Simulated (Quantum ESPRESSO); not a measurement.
# Phonon transport in TePb (Fm-3m) with pw.x and phono3py, part 3 of 5

Wanted: κ(T) of TePb with its sensitivity to mesh, solver and scattering.

Experimental results on record:
- thermal conductivity 2.4 W/m/K near room temperature (given in “Ultralow thermal conductivity from transverse acoustic phonon suppression in distorted crystalline \alpha-MgAgSb”, 2020, arxiv:2001.07070)
- thermal conductivity 2.4 W/m/K near room temperature (given in “Ultralow thermal conductivity from transverse acoustic phonon suppression in distorted crystalline α-MgAgSb”, 2020, pmc:7029039)

Quantum ESPRESSO 7.5; DFT LDA, scalar-relativistic, plane waves, GBRV ultrasoft pseudopotentials.

So far. Step 2 (Probe on a coarse mesh): The start is under -1.8 GPa at this level and looks like an insulator or semiconductor on this mesh. Step 3 (Finding the static equilibrium): After the last step pw.x solved the final cell once more on a basis chosen for it, which moves the energy without moving the atoms. The relaxed cell has a = 6.374 Å (conventional setting).

## 4. Ground state at this cell

A tight ground state at this cell gives the energy of this member; its pressure is the stress at this cutoff, which can carry an offset from the finite basis.

The input, scf.in:

```
 &control
    calculation='scf',
    prefix='x',
    outdir='./tmp',
    pseudo_dir='./pseudo',
    tprnfor=.true.,
    tstress=.true.,
 /
 &system
    ibrav=0,
    nat=2,
    ntyp=2,
    ecutwfc=40.0,
    ecutrho=240.0,
    occupations='fixed',
    nbnd=12,
 /
 &electrons
    conv_thr=1.0d-12,
    mixing_beta=0.7,
    electron_maxstep=100,
 /
ATOMIC_SPECIES
 Te    127.6000  Te.upf
 Pb    207.2000  Pb.upf
CELL_PARAMETERS angstrom
     0.000000000    3.186781585    3.186781585
     3.186781585    0.000000000    3.186781585
     3.186781585    3.186781585    0.000000000
ATOMIC_POSITIONS crystal
 Te     0.500000000   0.500000000   0.500000000
 Pb     0.000000000   0.000000000   0.000000000
K_POINTS automatic
 8 8 8 0 0 0
```

On the command line:

```
$ OMP_NUM_THREADS=1 mpirun -n 16 pw.x -nk 16 -in scf.in > scf.out
```

Output:

```text
[banner, memory and clock lines left out]
Program PWSCF v.7.5

     Message from routine setup:
     using ibrav=0 with symmetry is DISCOURAGED, use correct ibrav instead

     G-vector sticks info

     bravais-lattice index     =            0
     lattice parameter (alat)  =       8.5166  a.u.
     unit-cell volume          =     436.8009 (a.u.)^3
     number of atoms/cell      =            2
     number of atomic types    =            2
     number of electrons       =        20.00
     number of Kohn-Sham states=           12
     kinetic-energy cutoff     =      40.0000  Ry
     charge density cutoff     =     240.0000  Ry
     scf convergence threshold =      1.0E-12
     mixing beta               =       0.7000
     number of iterations used =            8  plain     mixing
     Exchange-correlation= SLA  PZ   NOGX NOGC
                           (   1   1   0   0   0   0   0)

     celldm(1)=   8.516598  celldm(2)=   0.000000  celldm(3)=   0.000000
     celldm(4)=   0.000000  celldm(5)=   0.000000  celldm(6)=   0.000000

     crystal axes: (cart. coord. in units of alat)
               a(1) = (   0.000000   0.707107   0.707107 )
               a(2) = (   0.707107   0.000000   0.707107 )
               a(3) = (   0.707107   0.707107   0.000000 )

     reciprocal axes: (cart. coord. in units 2 pi/alat)
               b(1) = ( -0.707107  0.707107  0.707107 )
               b(2) = (  0.707107 -0.707107  0.707107 )
               b(3) = (  0.707107  0.707107 -0.707107 )

     PseudoPot. # 1 for Te read from file:
     ./pseudo/Te.upf
     Pseudo is Ultrasoft + core correction, Zval =  6.0
     Using radial grid of  891 points,  5 beta functions with:
                l(1) =   0
                l(2) =   0
                l(3) =   1
                l(4) =   1
                l(5) =   2
     Q(r) pseudized with  6 coefficients,  rinner =    1.800   1.800   1.800
                                                       1.800   1.800

     PseudoPot. # 2 for Pb read from file:
     ./pseudo/Pb.upf
     Pseudo is Ultrasoft + core correction, Zval = 14.0
     Using radial grid of  899 points,  6 beta functions with:
                l(1) =   0
                l(2) =   0
                l(3) =   1
                l(4) =   1
                l(5) =   2
                l(6) =   2
     Q(r) pseudized with  6 coefficients,  rinner =    1.000   1.000   1.000
                                                       1.000   1.000

     atomic species   valence    mass     pseudopotential
     Te                6.00   127.60000     Te( 1.00)
     Pb               14.00   207.20000     Pb( 1.00)

     48 Sym. Ops., with inversion, found

   Cartesian axes

     site n.     atom                  positions (alat units)
         1        Te     tau(   1) = (   0.7071068   0.7071068   0.7071068  )
         2        Pb     tau(   2) = (   0.0000000   0.0000000   0.0000000  )

     number of k points=    29
                       cart. coord. in units 2pi/alat
        k(    1) = (   0.0000000   0.0000000   0.0000000), wk =   0.0039062
        k(    2) = (   0.0883883   0.0883883  -0.0883883), wk =   0.0312500
        k(    3) = (   0.1767767   0.1767767  -0.1767767), wk =   0.0312500
        k(    4) = (   0.2651650   0.2651650  -0.2651650), wk =   0.0312500
        k(    5) = (  -0.3535534  -0.3535534   0.3535534), wk =   0.0156250
        k(    6) = (   0.1767767   0.0000000   0.0000000), wk =   0.0234375
        k(    7) = (   0.2651650   0.0883883  -0.0883883), wk =   0.0937500
        k(    8) = (   0.3535534   0.1767767  -0.1767767), wk =   0.0937500
        k(    9) = (  -0.2651650  -0.4419417   0.4419417), wk =   0.0937500
        k(   10) = (  -0.1767767  -0.3535534   0.3535534), wk =   0.0937500
        k(   11) = (  -0.0883883  -0.2651650   0.2651650), wk =   0.0937500
        k(   12) = (   0.0000000  -0.1767767   0.1767767), wk =   0.0468750
        k(   13) = (   0.3535534   0.0000000   0.0000000), wk =   0.0234375
        k(   14) = (   0.4419417   0.0883883  -0.0883883), wk =   0.0937500
        k(   15) = (  -0.1767767  -0.5303301   0.5303301), wk =   0.0937500
        k(   16) = (  -0.0883883  -0.4419417   0.4419417), wk =   0.0937500
[...]
k(   22) = (   0.3535534   0.1767767   0.0000000), wk =   0.0937500
        k(   23) = (  -0.2651650  -0.4419417   0.6187184), wk =   0.1875000
        k(   24) = (  -0.1767767  -0.3535534   0.5303301), wk =   0.0937500
        k(   25) = (  -0.1767767  -0.5303301   0.7071068), wk =   0.0937500
        k(   26) = (  -0.0883883  -0.4419417   0.6187184), wk =   0.1875000
        k(   27) = (   0.0000000  -0.3535534   0.5303301), wk =   0.0937500
        k(   28) = (  -0.7071068   0.1767767  -0.0000000), wk =   0.0468750
        k(   29) = (  -0.7071068   0.3535534   0.0000000), wk =   0.0234375

     Dense  grid:    27317 G-vectors     FFT dimensions: (  45,  45,  45)

     Smooth grid:    15009 G-vectors     FFT dimensions: (  36,  36,  36)

     Check: negative core charge=   -0.000002

     Initial potential from superposition of free atoms

     starting charge      19.9980, renormalised to      20.0000

     negative rho (up, down):  1.619E-02 0.000E+00
     Starting wfcs are   13 randomized atomic wfcs

     per-process dynamical memory:    23.9 Mb

     Self-consistent Calculation

     iteration #  1     ecut=    40.00 Ry     beta= 0.70
     Davidson diagonalization with overlap
     ethr =  1.00E-02,  avg # of iterations =  2.3

     Threshold (ethr) on eigenvalues was too large:
     Diagonalizing with lowered threshold

     Davidson diagonalization with overlap
     ethr =  1.41E-04,  avg # of iterations =  2.8

     negative rho (up, down):  1.559E-02 0.000E+00

     total energy              =    -190.61363468 Ry
     estimated scf accuracy    <       0.02728379 Ry

     iteration #  2     ecut=    40.00 Ry     beta= 0.70
     Davidson diagonalization with overlap
     ethr =  1.36E-04,  avg # of iterations =  2.6

     negative rho (up, down):  1.590E-02 0.000E+00

     total energy              =    -190.62120761 Ry
     estimated scf accuracy    <       0.01215658 Ry

     iteration #  3     ecut=    40.00 Ry     beta= 0.70
     Davidson diagonalization with overlap
     ethr =  6.08E-05,  avg # of iterations =  2.0

     negative rho (up, down):  1.590E-02 0.000E+00

     total energy              =    -190.62385367 Ry
     estimated scf accuracy    <       0.00010655 Ry

     iteration #  4     ecut=    40.00 Ry     beta= 0.70
     Davidson diagonalization with overlap
     ethr =  5.33E-07,  avg # of iterations =  8.2

     negative rho (up, down):  1.597E-02 0.000E+00
[...]
Davidson diagonalization with overlap
     ethr =  2.86E-12,  avg # of iterations =  7.8

     negative rho (up, down):  1.605E-02 0.000E+00

     total energy              =    -190.62395543 Ry
     estimated scf accuracy    <          2.7E-09 Ry

     iteration # 11     ecut=    40.00 Ry     beta= 0.70
     Davidson diagonalization with overlap
     ethr =  2.86E-12,  avg # of iterations =  2.3

     negative rho (up, down):  1.605E-02 0.000E+00

     total energy              =    -190.62395543 Ry
     estimated scf accuracy    <          3.0E-10 Ry

     iteration # 12     ecut=    40.00 Ry     beta= 0.70
     Davidson diagonalization with overlap
     ethr =  1.49E-12,  avg # of iterations =  6.2

     negative rho (up, down):  1.605E-02 0.000E+00

     total energy              =    -190.62395543 Ry
     estimated scf accuracy    <          8.1E-11 Ry

     iteration # 13     ecut=    40.00 Ry     beta= 0.70
     Davidson diagonalization with overlap
     ethr =  4.03E-13,  avg # of iterations =  1.1

     negative rho (up, down):  1.605E-02 0.000E+00

     total energy              =    -190.62395543 Ry
     estimated scf accuracy    <          5.1E-12 Ry

     iteration # 14     ecut=    40.00 Ry     beta= 0.70
     Davidson diagonalization with overlap
     ethr =  1.00E-13,  avg # of iterations =  2.2

     negative rho (up, down):  1.605E-02 0.000E+00

     total energy              =    -190.62395543 Ry
     estimated scf accuracy    <          1.5E-11 Ry

     iteration # 15     ecut=    40.00 Ry     beta= 0.70
     Davidson diagonalization with overlap
     ethr =  1.00E-13,  avg # of iterations =  6.1

     negative rho (up, down):  1.605E-02 0.000E+00

     total energy              =    -190.62395543 Ry
     estimated scf accuracy    <          5.9E-12 Ry

     iteration # 16     ecut=    40.00 Ry     beta= 0.70
     Davidson diagonalization with overlap
     ethr =  1.00E-13,  avg # of iterations =  1.0

     negative rho (up, down):  1.605E-02 0.000E+00

     End of self-consistent calculation

          k = 0.0000 0.0000 0.0000 (  1837 PWs)   bands (ev):

    -8.9530  -8.9530  -8.9362  -8.9362  -8.9362  -4.6888   2.0968   6.2547
     6.2547   6.2547  11.8708  11.8708

          k = 0.0884 0.0884-0.0884 (  1868 PWs)   bands (ev):

    -8.9550  -8.9550  -8.9358  -8.9336  -8.9336  -4.5474   1.6146   6.2961
     6.2961   6.5266  11.0242  11.2051

          k = 0.1768 0.1768-0.1768 (  1880 PWs)   bands (ev):

    -8.9607  -8.9607  -8.9348  -8.9262  -8.9262  -4.1390   0.5517   6.4273
     6.4273   7.0106   9.7791  10.0897

          k = 0.2652 0.2652-0.2652 (  1868 PWs)   bands (ev):

    -8.9670  -8.9670  -8.9340  -8.9183  -8.9183  -3.5452  -0.5651   6.6313
     6.6313   7.4390   8.7927   9.1841

          k =-0.3536-0.3536 0.3536 (  1892 PWs)   bands (ev):

    -8.9697  -8.9697  -8.9337  -8.9150  -8.9150  -3.1497  -1.1530   6.7572
     6.7572   7.7459   8.2760   8.8109

          k = 0.1768 0.0000 0.0000 (  1864 PWs)   bands (ev):

    -8.9604  -8.9510  -8.9381  -8.9318  -8.9318  -4.5000   1.5490   5.9755
     5.9755   7.1340   9.8827  11.8805

          k = 0.2652 0.0884-0.0884 (  1874 PWs)   bands (ev):

    -8.9690  -8.9525  -8.9380  -8.9268  -8.9250  -4.1806   0.8303   5.8196
     5.9027   7.2676   9.2464  11.2617

          k = 0.3536 0.1768-0.1768 (  1872 PWs)   bands (ev):

    -8.9762  -8.9587  -8.9351  -8.9218  -8.9171  -3.6439  -0.1812   5.8909
     5.9992   6.6859   9.4611  10.4237

          k =-0.2652-0.4419 0.4419 (  1863 PWs)   bands (ev):

    -8.9780  -8.9648  -8.9322  -8.9182  -8.9139  -3.1225  -0.9769   5.6912
     6.1963   6.7045   9.3299   9.6290

          k =-0.1768-0.3536 0.3536 (  1868 PWs)   bands (ev):

    -8.9731  -8.9673  -8.9316  -8.9177  -8.9172  -3.2588  -0.8027   5.3395
     6.6361   7.2137   8.8697   9.0972

          k =-0.0884-0.2652 0.2652 (  1876 PWs)   bands (ev):

    -8.9652  -8.9642  -8.9335  -8.9246  -8.9211  -3.8394   0.1017   5.3134
     6.8690   7.5621   8.8650   9.1883

          k = 0.0000-0.1768 0.1768 (  1867 PWs)   bands (ev):

    -8.9603  -8.9565  -8.9355  -8.9312  -8.9276  -4.3163   1.0372   5.6714
     6.6656   7.1365   9.8063  10.0423

          k = 0.3536 0.0000 0.0000 (  1876 PWs)   bands (ev):

    -8.9846  -8.9462  -8.9425  -8.9208  -8.9208  -3.9609   0.7412   5.3910
     5.3910   6.1759  10.3114  11.6046

          k = 0.4419 0.0884-0.0884 (  1872 PWs)   bands (ev):

    -8.9972  -8.9474  -8.9422  -8.9160  -8.9140  -3.5276   0.1905   5.0088
     5.2455   5.4007  11.2407  11.5630

          k =-0.1768-0.5303 0.5303 (  1862 PWs)   bands (ev):

    -8.9997  -8.9536  -8.9367  -8.9159  -8.9107  -3.0357  -0.5242   4.2943
     5.4153   5.6844  10.8710  11.1314

          k =-0.0884-0.4419 0.4419 (  1859 PWs)   bands (ev):

    -8.9912  -8.9603  -8.9287  -8.9205  -8.9135  -2.9155  -0.7985   4.0473
     5.8837   6.2458  10.1539  10.2031

          k = 0.0000-0.3536 0.3536 (  1863 PWs)   bands (ev):

[...]
k = 0.5303-0.0000 0.0000 (  1868 PWs)   bands (ev):

[...]
k =-0.0884-0.6187 0.6187 (  1857 PWs)   bands (ev):

[...]
k = 0.0000-0.5303 0.5303 (  1850 PWs)   bands (ev):

[...]
k =-0.7071 0.0000 0.0000 (  1868 PWs)   bands (ev):

[...]
k = 0.3536 0.1768 0.0000 (  1878 PWs)   bands (ev):

    -8.9795  -8.9538  -8.9378  -8.9211  -8.9199  -3.7956   0.2674   5.0528
     6.1312   6.5790   9.8562  10.4053

          k =-0.2652-0.4419 0.6187 (  1865 PWs)   bands (ev):

    -8.9866  -8.9587  -8.9332  -8.9196  -8.9145  -3.2605  -0.4616   4.6892
     5.4108   6.9441   9.3216  10.8081

          k =-0.1768-0.3536 0.5303 (  1868 PWs)   bands (ev):

    -8.9890  -8.9613  -8.9289  -8.9218  -8.9117  -2.9324  -0.8752   4.7301
     4.9507   7.2211   8.9029  11.2706

          k =-0.1768-0.5303 0.7071 (  1863 PWs)   bands (ev):

    -9.0080  -8.9483  -8.9411  -8.9135  -8.9094  -3.1214  -0.1355   4.1158
     4.5402   5.9065  10.9705  11.6134

          k =-0.0884-0.4419 0.6187 (  1859 PWs)   bands (ev):

    -9.0073  -8.9533  -8.9344  -8.9187  -8.9069  -2.7928  -0.5289   3.6680
     4.3296   6.6367   9.9484  12.1828

          k = 0.0000-0.3536 0.5303 (  1863 PWs)   bands (ev):

    -8.9979  -8.9579  -8.9268  -8.9252  -8.9096  -2.8623  -0.6442   3.8547
     4.6515   7.2247   9.1393  11.8902

          k =-0.7071 0.1768-0.0000 (  1858 PWs)   bands (ev):

    -9.0220  -8.9456  -8.9425  -8.9112  -8.9044  -2.7808  -0.1544   3.1084
     4.3495   5.7188  11.4227  11.4663

          k =-0.7071 0.3536 0.0000 (  1856 PWs)   bands (ev):

    -9.0092  -8.9542  -8.9272  -8.9272  -8.9044  -2.6867  -0.5096   3.6579
     3.6579   7.3336   9.2814  12.9028

     highest occupied, lowest unoccupied level (ev):     7.7459    8.2760

!    total energy              =    -190.62395543 Ry
     estimated scf accuracy    <          2.6E-13 Ry

     The total energy is the sum of the following terms:
     one-electron contribution =     -43.98454425 Ry
     hartree contribution      =      34.43693020 Ry
     xc contribution           =     -77.56146027 Ry
     ewald contribution        =    -103.51488111 Ry

     convergence has been achieved in  16 iterations

     negative rho (up, down):  1.605E-02 0.000E+00

     Forces acting on atoms (cartesian axes, Ry/au):

     atom    1 type  1   force =    -0.00000000    0.00000000    0.00000000
     atom    2 type  2   force =    -0.00000000   -0.00000000    0.00000000

     Total force =     0.000000     Total SCF correction =     0.000000

     Computing stress (Cartesian axis) and pressure

     negative rho (up, down):  1.605E-02 0.000E+00
          total   stress  (Ry/bohr**3)                   (kbar)     P=        0.10
   0.00000071   0.00000000   0.00000000            0.10        0.00        0.00
  -0.00000000   0.00000071   0.00000000           -0.00        0.10        0.00
   0.00000000   0.00000000   0.00000071            0.00        0.00        0.10

     XML data file, charge density, pseudopotentials, collected wavefunctions
```

The job ended after 3.9 s (16 MPI ranks of Arm Neoverse V2, shared host; 60 s of CPU time).

This step gave:

| Item | Value |
| --- | --- |
| pressure | 0.01 GPa |

On a basis chosen for the relaxed cell the pressure is 0.01 GPa, small enough for phonons.

(Continued in part 4 of 5.)

[Logs are printed without paths, hosts, clocks, repeated set-up lines and the standing remarks that a program may print on its own settings, such as how far it seeks lower states.]

[Hosts, paths, dates, database ids (printed as entryN), source tags and the programs' standing remarks are cut or masked in the printed files.]

[A step with changed settings may run another functional than the one named; its input shows which.]

[Of the runs on displaced cells, only some may be shown.]
